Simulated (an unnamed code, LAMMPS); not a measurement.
# Amorphous ZrO2 at 5.04 g/cm^3 (84 atoms): relaxation and levels of theory

Which bonds does the relaxation leave, and how do the Kohn-Sham gap, forces and pressure change with k-mesh and functional?

Calculated with the unnamed code: Kohn-Sham DFT, PBE, PAW (set soft_2), plane waves; cutoff 420 eV, Γ point, fermi-dirac smearing of 0.025 eV.

**The cell**

Density at the start: 5.04 g/cm³. The cell holds 84 atoms: 28 Zr and 56 O. Cell: a = 10.434 Å, b = 10.434 Å, c = 10.434 Å, α = 90.0°, β = 90.0°, γ = 90.0°. 84 atoms (28 Zr, 56 O) placed at random at 5.04 g/cm³, melted at 5000 K for 10 ps at fixed volume with the Morse and Coulomb pair potential with partial charges (Pedone, Malavasi, Menziani, Cormack and Segre, J. Phys. Chem. B 110, 11780 (2006)). Quenched from 5000 K to 300 K at 50 K/ps and fixed volume, held 5 ps, then minimised at fixed cell.

The atoms were relaxed with PBE. The walk converged after 12 steps, with a largest force component of 0.0352 eV/Å; it began at an r.m.s. force component of 0.39 eV/Å. The energy fell by 25.4 meV an atom.

The input of the reference single point:

```yaml
crystal:
  lattice:
    - [10.4337, 0.0, 0.0]
    - [0.0, 10.4337, 0.0]
    - [0.0, 0.0, 10.4337]
  atoms:
    - { symbol: Zr, position: [0.98811, 0.288, 0.70758] }
    - { symbol: Zr, position: [0.93796, 0.95628, 0.39017] }
    - { symbol: Zr, position: [0.72843, 0.04024, 0.86773] }
    - { symbol: Zr, position: [0.435, 0.03535, 0.76385] }
    [... 78 atom lines left out ...]
    - { symbol: O, position: [0.12179, 0.77656, 0.0873] }
    - { symbol: O, position: [0.55189, 0.20095, 0.1556] }
kpoints:
  mp_grid: { grid: [1, 1, 1] }
hamiltonian:
  xc: pbe
scf:
  occupations: { method: fermi_dirac, width: 0.025 }
output:
  forces: true
  stress: true
  populations: true
  dos:
    method: { smearing: { sigma: 0.08 } }
    de: 0.05
    projected: { site_lists: { O: [O], Zr: [Zr] } }
  eigenvalues: true
  write_density: true
  write_potential: true
  volumetric_format: npy
```

**Bonds after relaxation**

Bonds by pair of elements; cutoffs follow the first minimum of g(r), held within bounds set by covalent radii, and pairs that aren't listed don't count as bonded:

| pair A-B | cutoff (Å) | bonds | mean length (Å) | spread (Å) | shortest (Å) | B about A | A about B |
| --- | --- | --- | --- | --- | --- | --- | --- |
| O-Zr | 2.88 | 172 | 2.16 | 0.132 | 1.91 | 3.07 | 6.14 |

How many atoms have how many bonded neighbours:

| element | mean | 2 | 3 | 4 | 5 | 6 | 7 |
| --- | --- | --- | --- | --- | --- | --- | --- |
| O | 3.07 | 5 | 42 | 9 | 0 | 0 | 0 |
| Zr | 6.14 | 0 | 0 | 0 | 2 | 20 | 6 |

**Levels of theory**

Single points at the relaxed geometry:

```
functional  k-mesh  Kohn-Sham gap (eV)  pressure (GPa)  r.m.s. force component (eV/Å)  SCF cycles     time
       PBE   1×1×1               3.576           -3.50                          0.008          10     19 s
       PBE   2×2×2               3.482           -3.49                          0.020          10  2.8 min
     HSE06   1×1×1               5.088           -8.68                          0.121          20  4.9 min
    r2SCAN   1×1×1               4.031           -6.71                          0.042          10     41 s
    PBEsol   1×1×1               3.520           -8.79                          0.070          11     19 s
```

The gap is that between the highest filled and lowest empty Kohn-Sham level on the run's k-points. Cutoffs: 420 eV for PBE, HSE06 and PBEsol; 500 eV for r2SCAN. Times come from shared hosts and are rough.

**Findings**

By these cutoffs 75 % of O atoms have 3 and 71 % of Zr atoms have 6 neighbours. The Kohn-Sham gap is 3.58 eV with PBE on the 1×1×1 mesh and 3.48 eV on 2×2×2. On the 1×1×1 mesh HSE06 changes the gap by +1.51 eV against PBE. Carrying that shift over to the 2×2×2 mesh gives 3.48 + 1.51 = 4.99 eV, an estimate that takes the shift to be alike at all k-points. On the reference's mesh the gap changes with r2SCAN by +0.46 eV and PBEsol by -0.06 eV. Against the reference the pressure changes with HSE06 by -5.2 GPa, r2SCAN by -3.2 GPa and PBEsol by -5.3 GPa; a negative change means a smaller volume than PBE would take. The denser mesh moves the energy by -1.0 meV/atom and the pressure by +0.01 GPa.

Limits: All single points share the geometry relaxed with PBE. The density was set when the cell was made, as one point of a scan, and needn't be that of the real material. One sample; tail or defect levels can set the gap of a disordered cell. The quench rate of 50 K/ps is many orders above laboratory rates, so the cell is likely richer in defects and strain than a real sample. The network of bonds at the start is that of the classical potential that made the cell, and needn't be the one that DFT or experiment would give. In some runs the program notes that it cut back its work space to fit the memory limit, the exchange threshold is loose for the stress and the SCF threshold is loose for the stress.

Measured cost of this study's runs, whether or not they are used above (ZrO2, 84 atoms), on shared hosts:

| program | run | level | k-mesh | cutoff | hardware | wall time |
| --- | --- | --- | --- | --- | --- | --- |
| unnamed code | SCF | PBE | 1×1×1 | 420 eV | 4 threads of Arm Neoverse V2 | 13 s |
| unnamed code | relaxation of atoms | PBE | 1×1×1 | 420 eV | 4 threads of Arm Neoverse V2 | 1.7 min |
| unnamed code | SCF and DOS | PBE | 1×1×1 | 420 eV | 4 threads of Arm Neoverse V2 | 19 s |
| unnamed code | SCF and DOS | PBE | 2×2×2 | 420 eV | 4 threads of Arm Neoverse V2 | 2.8 min |
| unnamed code | SCF and DOS | HSE06 | 1×1×1 | 420 eV | 4 threads of Arm Neoverse V2 | 4.9 min |
| unnamed code | SCF and DOS | r2SCAN | 1×1×1 | 500 eV | 4 threads of Arm Neoverse V2 | 41 s |
| unnamed code | SCF and DOS | PBEsol | 1×1×1 | 420 eV | 4 threads of Arm Neoverse V2 | 19 s |

[Logs are printed without paths, hosts, clocks, repeated set-up lines and the standing remarks that a program may print on its own settings, such as how far it seeks lower states.]

[Hosts, paths, dates, database ids (printed as entryN), source tags and the programs' standing remarks are cut or masked in the printed files.]
